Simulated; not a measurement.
# CsO with a Cs vacancy: unfolded bands

How much of the parent's band structure survives the defect in CsO with a Cs vacancy? Spin–orbit coupling is left out of the bands throughout.

Calculated with an electronic-structure code; DFT, PBEsol, plane-wave PAW, default files, scalar-relativistic.

Report form: the programs' logs are mostly left out.

## (1) The host crystal

It takes space group Immm (No. 71, orthorhombic). The conventional cell has a = 4.322 Å, b = 6.430 Å, c = 7.517 Å, α = 90.00°, β = 90.00°, γ = 90.00°. Nearest to Cs lie 6 O at 2.97 to 3.08 Å. Nearest to O lie 1 O at 1.54 Å and 6 Cs at 2.97 to 3.08 Å. Farther neighbours and most contacts between anions are not listed.

## (2) The host crystal

The perfect host is the reference for the supercell.

input.yaml

```yaml
crystal:
  lattice:
    - [-2.161, 3.215, 3.7585]
    - [2.161, -3.215, 3.7585]
    - [2.161, 3.215, -3.7585]
  atoms:
    - { symbol: Cs, position: [0.25, 0.25, 0.0] }
    - { symbol: Cs, position: [0.75, 0.75, 0.0] }
    - { symbol: O, position: [0.38, 0.0, 0.38] }
    - { symbol: O, position: [0.62, 0.0, 0.62] }
kpoints:
  mp_grid: { grid: [6, 6, 6] }
scf:
  occupations: { method: fermi_dirac, width: 0.02 }
  n_extra_bands: 4
hamiltonian:
  xc: pbesol
  pseudopotentials: { kind: paw }
output:
  forces: true
  stress: true
```

Run with:

```bash
$ dft run input.yaml --threads 2 --pin off --max-ram 6144MiB --backend cpu --events-out ev --progress --plain --runs-dir out
```

Wall time 2.8 s (2 threads of Arm Neoverse V2, shared host); peak memory 0.42 GiB.

This step gave:

```yaml
free_energy: -12292.5027 eV
fermi_energy: 7.460 eV
gap_by_band_count: 1.804 eV
symmetry_operations: 8
pressure: -1.817 GPa
```

Forces of up to 1.03 eV/Å remain, so this geometry is not at rest at this level. At -1.8 GPa the cell is away from the equilibrium volume of this level: left free, it would shrink.

## (3) Relaxing the atoms

System of this step: Cs7O8. The cell holds 15 atoms: 7 Cs and 8 O. Cell: a = 5.397 Å, b = 8.154 Å, c = 10.575 Å, α = 111.2°, β = 77.6°, γ = 103.4°. It derives from CsO. How the cell was made: vacancy; removed: Cs. Nearest the centre at fractional (0.562, 0.625, 0.688): O14 at 2.97 Å, O10 at 2.97 Å, O11 at 2.97 Å, O15 at 2.97 Å, O13 at 3.08 Å, Cs1 at 3.76 Å, Cs3 at 3.76 Å, Cs2 at 3.87 Å.

Atoms near a foreign or missing neighbour move off the ideal sites, so they are relaxed first.

input.yaml

```yaml
crystal:
  lattice:
    - [-2.161, -3.215, -3.7585]
    - [6.483, 3.215, -3.7585]
    - [2.161, -9.645, 3.7585]
  atoms:
    - { symbol: Cs, position: [0.1875, 0.875, 0.5625] }
    - { symbol: Cs, position: [0.4375, 0.375, 0.3125] }
    - { symbol: Cs, position: [0.9375, 0.375, 0.8125] }
    - { symbol: Cs, position: [0.6875, 0.875, 0.0625] }
    - { symbol: Cs, position: [0.8125, 0.125, 0.4375] }
    - { symbol: Cs, position: [0.3125, 0.125, 0.9375] }
    - { symbol: Cs, position: [0.0625, 0.625, 0.1875] }
    - { symbol: O, position: [0.31, 0.0, 0.31] }
    - { symbol: O, position: [0.56, 0.5, 0.06] }
    - { symbol: O, position: [0.06, 0.5, 0.56], spin: 0.3 }
    - { symbol: O, position: [0.81, 0.0, 0.81], spin: 0.3 }
    - { symbol: O, position: [0.19, 0.0, 0.19] }
    - { symbol: O, position: [0.44, 0.5, 0.94] }
    - { symbol: O, position: [0.94, 0.5, 0.44], spin: 0.3 }
    - { symbol: O, position: [0.69, 0.0, 0.69], spin: 0.3 }
magnetization:
  spin_polarized: true
kpoints:
  mp_grid: { grid: [4, 4, 2] }
scf:
  occupations: { method: fermi_dirac, width: 0.02 }
  n_extra_bands: 13
hamiltonian:
  xc: pbesol
  pseudopotentials: { kind: paw }
output:
  forces: true
relax:
  f_tol: 0.04
  max_steps: 40
```

Wall time 7.1 min (2 threads); peak memory 1.2 GiB; 14 min of CPU time.

The steps of the relaxation:

```tsv
step	energy less that of the first step (eV)	largest force component (eV/Å)
1	0.0000	2.6840
2	-0.5621	1.4812
3	-0.8042	0.4477
4	-0.8365	0.1448
5	-0.8437	0.0806
6	-0.8457	0.0110
```

The atoms that moved most (Å):

```tsv
atom	dx	dy	dz	length
Cs1	-0.106	-0.165	0.451	0.492
O11	0.258	0.009	-0.265	0.370
O10	-0.172	0.213	0.243	0.366
Cs3	0.217	0.148	-0.247	0.361
O15	0.195	-0.108	-0.253	0.337
O14	-0.210	0.078	0.064	0.233
Cs5	-0.165	0.006	0.139	0.216
Cs6	0.081	0.001	-0.175	0.192
```

Numbers from this step:

```
free energy             : -43582.5391 eV
energy at zero smearing : -43582.5326 eV
smearing term TS        : 0.01296 eV
Fermi energy            : 5.386 eV
magnetization           : 0.9819 μB
absolute magnetization  : 1.058 μB
symmetry operations     : 1
```

The relaxation ends 56 meV an atom lower, with a largest force component of 0.011 eV/Å.

## (4) Unfolding onto the small cell

The supercell folds the bands of 4 small cells together. Projecting each state on the small cell's wave vectors undoes that and gives the initial-state part of what angle-resolved photoemission maps, without matrix elements.

input.yaml

```yaml
crystal:
  lattice:
    - [-2.161, -3.215, -3.7585]
    - [6.483, 3.215, -3.7585]
    - [2.161, -9.645, 3.7585]
  atoms:
    - { symbol: Cs, position: [0.1314466556, 0.8326780598, 0.5842256571] }
    - { symbol: Cs, position: [0.4305547698, 0.3632397868, 0.3227803375] }
    - { symbol: Cs, position: [0.9545535224, 0.41659081, 0.8052978963] }
    - { symbol: Cs, position: [0.6789885755, 0.8720034943, 0.0516061463] }
    - { symbol: Cs, position: [0.7984746985, 0.0966939294, 0.4321228312] }
    - { symbol: Cs, position: [0.3367798302, 0.145972605, 0.9363108982] }
    - { symbol: Cs, position: [0.0694949683, 0.6228524106, 0.188021484] }
    - { symbol: O, position: [0.3110714096, -0.0083196763, 0.3005786501] }
    - { symbol: O, position: [0.5732158169, 0.511534463, 0.0649105174] }
    - { symbol: O, position: [0.0129672332, 0.4639464463, 0.5415941065], spin: 0.3 }
    - { symbol: O, position: [0.8385146535, 0.0474295258, 0.8154165381], spin: 0.3 }
    - { symbol: O, position: [0.1902038635, -0.0076237831, 0.189672548] }
    - { symbol: O, position: [0.4466600437, 0.5072506803, 0.9548022755] }
    - { symbol: O, position: [0.9354131596, 0.471384927, 0.423894488], spin: 0.3 }
    - { symbol: O, position: [0.7291607996, 0.0393663211, 0.701265626], spin: 0.3 }
magnetization:
  spin_polarized: true
kpoints:
  mp_grid: { grid: [4, 4, 2] }
scf:
  occupations: { method: fermi_dirac, width: 0.02 }
  n_extra_bands: 21
hamiltonian:
  xc: pbesol
  pseudopotentials: { kind: paw }
output:
  forces: true
  stress: true
  dos:
    projected: true
    de: 0.05
    e_range: [-30, 12]
    method: { smearing: { sigma: 0.1, scheme: gaussian } }
  eigenstates:
    kpoints:
      - [0.0, 0.0, 0.0]
      - [-0.0625, -0.0625, 0.0625]
      - [-0.125, -0.125, 0.125]
      - [-0.1875, -0.1875, 0.1875]
      - [-0.25, -0.25, 0.25]
      - [-0.3125, -0.3125, 0.3125]
      # [... 35 more points ...]
      - [-0.375, 0.375, 0.375]
      - [-0.4375, 0.4375, 0.4375]
    e_range: [-7.0, 6.0]
    unfold: { supercell_matrix: [[-1, -1, -1], [0, 1, 2], [-1, 1, -1]] }
```

Elapsed: 5.1 min, on 2 threads; peak memory 1.6 GiB.

Numbers from this step:

| Property | Result |
| --- | --- |
| smearing term TS | 0.01295 eV |
| pressure | -0.5718 GPa |
| zero of energy | Fermi level |
| share of occupied states in no projected shell | 0.0113 of the occupied states in the window |
| DOS at the Fermi level | 9.002 states/eV/cell |

A(k,E), total, spin up over k along the path and E. Zero: Fermi level.

Values in eV⁻¹, 12 rows by 16 columns, each cell a mean:
```
1.09 1.28 1.14 1.07 1.36 1.73 1.36 1.28 1.09 1.30 1.47 1.23 1.16 1.14 1.23 1.52
1.01 1.08 1.64 1.77 1.69 1.47 1.49 1.09 0.94 1.24 1.10 1.31 1.64 0.98 1.26 1.21
1.27 1.39 1.04 0.98 0.94 0.91 1.07 1.33 1.29 0.98 0.87 1.08 0.95 1.27 1.20 0.90
0.80 0.38 0.36 0.30 0.17 0.17 0.19 0.54 0.83 0.73 0.55 0.36 0.41 0.80 0.34 0.15
0.18 0.13 0.12 0.12 0.11 0.10 0.11 0.14 0.20 0.18 0.13 0.12 0.13 0.18 0.12 0.10
1.18 1.18 1.08 1.03 0.94 0.91 1.00 1.12 1.17 1.20 1.15 1.07 1.06 1.16 1.06 0.90
0.56 0.57 0.68 0.73 0.80 0.82 0.72 0.61 0.56 0.54 0.60 0.69 0.70 0.57 0.66 0.82
0.10 0.10 0.10 0.11 0.11 0.12 0.11 0.10 0.10 0.10 0.10 0.10 0.10 0.10 0.11 0.12
0.27 0.31 0.37 0.39 0.50 0.60 0.56 0.35 0.27 0.28 0.32 0.36 0.37 0.28 0.42 0.61
1.40 1.34 1.27 1.28 1.22 1.12 1.16 1.34 1.40 1.40 1.38 1.31 1.27 1.40 1.28 1.09
0.76 0.85 0.93 0.89 0.81 0.77 0.72 0.72 0.75 0.81 0.84 0.89 0.93 0.74 0.76 0.80
0.31 0.25 0.20 0.20 0.21 0.23 0.28 0.32 0.32 0.25 0.21 0.20 0.20 0.32 0.26 0.19
```
Columns: k along the path (Å⁻¹) from 0 to 4.11 (not evenly spaced); rows upwards: E (eV) from -6.7 to 5.7.

A(k,E), total, spin dn over k along the path and E. Zero: Fermi level.

Ten even steps from '_' (0.07 eV⁻¹) to '@' (2.08 eV⁻¹), each cell a mean:
```
++++**++++++====++##%%**++**++++==++++****++++++++++++++**%%
++++++++********%%@@%%##****++++++++####**++****++++********
====--**%%%%%%@@@@%%%%%%##++==--==++**++==****##++==++++****
++++##++******++====--==**##++++++****++==++####++++****==--
********------==++====++++********++--::==------==****++++++
======--==++==::........::======--::::======++++======--....
==--..______________________::======--..________--==..______
..______________________________..__________________________
____________________________________________________________
++==--::::::::::::....::::--==++++==----::::::::======::::..
**##%%@@@@@@@@@@@@@@@@@@%%####**####%%@@@@@@@@@@%%**##%%@@@@
::..........::::::::::::::::::::::..............::::::::::--
____________________________________________________________
____________________________________________________________
____________________________________________________________
______..............::::......__________........____....::::
++************##%%%%%%%%%%##**++++********************##%%%%
####**********++==------==++**######******************==----
......::::::::..........................::::::::............
======++++++++++====================++++====++++========++++
........________........................________........____
____________________________________________________________
```
Columns: k along the path (Å⁻¹) from 0 to 4.11 (not evenly spaced); rows upwards: E (eV) from -6.7 to 5.7.

Peaks of A(k,E) at the labelled points: for each region the eleven nearest the zero at most, each over 6 % of that point's highest, less those above the energy where the solved bands run out; weight and spread sum the levels within three half widths or 0.3 eV, so near peaks share levels. Peaks of the spectral function, the first 40 of 49 rows:

```tsv
point	weight on	E (eV)	A (1/eV)	weight near the peak	rms spread of levels (eV)
Γ	total	-5.58	2.465	2.012	0.153
Γ	total	-4.02	4.004	3.994	0.234
Γ	total	-0.36	3.538	3.235	0.199
Γ	total	2.06	2.936	1.649	0.006
Γ	total	2.82	2.645	2.319	0.211
Γ	total	3.24	2.776	3.638	0.321
Γ	total	3.56	3.049	2.809	0.243
Γ	total	4.72	2.764	2.375	0.272
Γ	total	5.5	2.435	2.295	0.25
X	total	-5.26	2.434	2.027	0.154
X	total	-3.7	3.226	3.28	0.237
X	total	-0.22	4.413	4.042	0.182
X	total	2.66	3.089	2.071	0.164
X	total	3.82	3.548	3.606	0.249
X	total	4.16	3.746	4.771	0.312
X	total	4.5	3.47	3.875	0.293
X	total	5.24	2.794	2.87	0.309
F_2	total	-5.42	2.252	2.014	0.157
F_2	total	-5.32	2.248	2.014	0.157
F_2	total	-3.64	3.913	3.589	0.201
F_2	total	-0.34	4.341	3.998	0.176
F_2	total	3.2	2.678	2.294	0.265
F_2	total	4.8	4.447	5.352	0.323
F_2	total	5.54	3.326	3.368	0.292
SIGMA_0	total	-5.42	2.252	2.014	0.157
SIGMA_0	total	-5.32	2.248	2.014	0.157
SIGMA_0	total	-3.64	3.913	3.589	0.201
SIGMA_0	total	-0.34	4.341	3.998	0.176
SIGMA_0	total	3.2	2.678	2.294	0.265
SIGMA_0	total	4.8	4.447	5.352	0.323
SIGMA_0	total	5.54	3.326	3.368	0.292
Y_0	total	-5.24	2.401	2.022	0.159
Y_0	total	-3.72	3.282	3.291	0.224
Y_0	total	-0.22	4.457	4.041	0.18
Y_0	total	2.7	3.121	1.985	0.132
Y_0	total	4.74	3.095	3.436	0.328
Y_0	total	5.6	2.246	2.345	0.273
U_0	total	-5.24	2.401	2.022	0.159
U_0	total	-3.72	3.282	3.291	0.224
U_0	total	-0.22	4.457	4.041	0.18
```

The DOS has structure finer than the step of the table below, so its rows give means over 1 eV, whole bins alone (the curve runs from -23.9 to 5.62 eV). Peaks (eV: height): total -21.4: 31.9, -8.9: 30.5, -8.0: 32.9, -0.4: 32.2; Cs 5p -8.9: 27.7, -8.0: 31.6; O 2p -5.3: 14.5, -3.7: 20.7, -0.4: 29.7; Cs 6p -5.6: 1.02, -3.7: 2.39, 3.0: 0.340; O 2s -21.9: 4.21, -21.2: 5.24, -20.7: 7.81, -14.1: 19.5.

Table of DOS by E, zero at the Fermi level; means over each step; values in states/eV/cell:

```tsv
E (eV)	total	Cs 5p	O 2p	Cs 6p	O 2s	Cs 6s	Cs 5s
-23	0	0	0	0	0	0	0
-22	7.84	0.0210	0.338	0	2.01	0.408	5.06
-21	13.5	0.0495	0.652	0	4.27	0.498	8.05
-20	0.634	0.00341	0.0559	0	0.407	0.0121	0.154
-19	0	0	0	0	0	0	0
-18	0	0	0	0	0	0	0
-17	0	0	0	0	0	0	0
-16	0	0	0	0	0	0	0
-15	0.0314	7.0e-4	0.00351	0	0.0268	3.2e-4	0
-14	7.97	0.123	0.840	0	6.90	0.0835	0
-13	0	0	0	0	0	0	0
-12	0	0	0	0	0	0	0
-11	0	0	0	0	0	0	0
-10	7.6e-4	6.8e-4	7.9e-5	0	0	0	0
-9	18.2	16.5	1.30	0	0.112	0.239	0
-8	23.8	22.7	0.754	0	0.126	0.200	0
-7	0.0590	0.0580	7.3e-4	0	1.3e-4	1.1e-4	0
-6	2.48	0	1.94	0.190	0.255	0.0665	0
-5	6.01	0	4.90	0.346	0.555	0.136	0
-4	14.0	0	12.3	1.26	0.0153	0.187	0
-3	1.54	0	1.32	0.165	0.00161	0.0226	0
-2	0	0	0	0	0	0	0
-1	3.43	0	3.17	0.0209	9.0e-4	0.0247	0
0	12.6	0	11.7	0.116	0.00381	0.0706	0
1	3.5e-4	0	3.3e-4	8.2e-6	0	0	0
2	0.770	0	0.0547	0.0213	0.0583	0.530	0
3	7.98	0	0.657	0.198	0.248	3.66	0
4	12.2	0	2.33	0.0717	0.364	1.69	0
5	12.1	0	1.54	0.0431	0.203	1.12	0
```

Sums over each group's atoms; a table of it gives point samples, which can step over narrow peaks. DOS of the group against E, zero at the Fermi level; values in states/eV:

```tsv
E (eV)	Cs: Cs 5p	O: O 2p	Cs: Cs 6p	O: O 2s	Cs: Cs 6s	Cs: Cs 5s
-23	0	0	0	0	0	0
-22	0.0219	0.499	0	3.16	0.750	3.65
-21	0.0346	0.608	0	4.04	0.167	3.22
-20	0	0	0	0	0	0
-19	0	0	0	0	0	0
-18	0	0	0	0	0	0
-17	0	0	0	0	0	0
-16	0	0	0	0	0	0
-15	0	0	0	0	0	0
-14	0.276	1.97	0	16.4	0.198	0
-13	0	0	0	0	0	0
-12	0	0	0	0	0	0
-11	0	0	0	0	0	0
-10	0	0	0	0	0	0
-9	20.9	1.91	0	0.119	0.264	0
-8	30.0	0.891	0	0.176	0.205	0
-7	0	0	0	0	0	0
-6	0	0.0651	0.00604	0.00819	0.00283	0
-5	0	0.978	0.0589	0.123	0.0210	0
-4	0	13.8	1.27	0.0176	0.234	0
-3	0	0	0	0	0	0
-2	0	0	0	0	0	0
-1	0	0.206	9.8e-4	4.3e-5	0.00196	0
0	0	8.65	0.101	0.00300	0.0472	0
1	0	0	0	0	0	0
2	0	0.0134	0.00323	0.0252	0.212	0
3	0	0.750	0.306	0.322	5.17	0
4	0	2.55	0.0682	0.396	1.54	0
5	0	1.25	0.0404	0.172	0.999	0
```

(Continued in part 2 of 2.)

[Logs are printed without paths, hosts, clocks, repeated set-up lines and the standing remarks that a program may print on its own settings, such as how far it seeks lower states.]

[Hosts, paths, dates, database ids (printed as entryN), source tags and the programs' standing remarks are cut or masked in the printed files.]

[Maps of the electrostatic potential energy from the program leave out the sawtooth potential of an applied field or a dipole correction, so their vacuum need not be flat; work functions include it.]
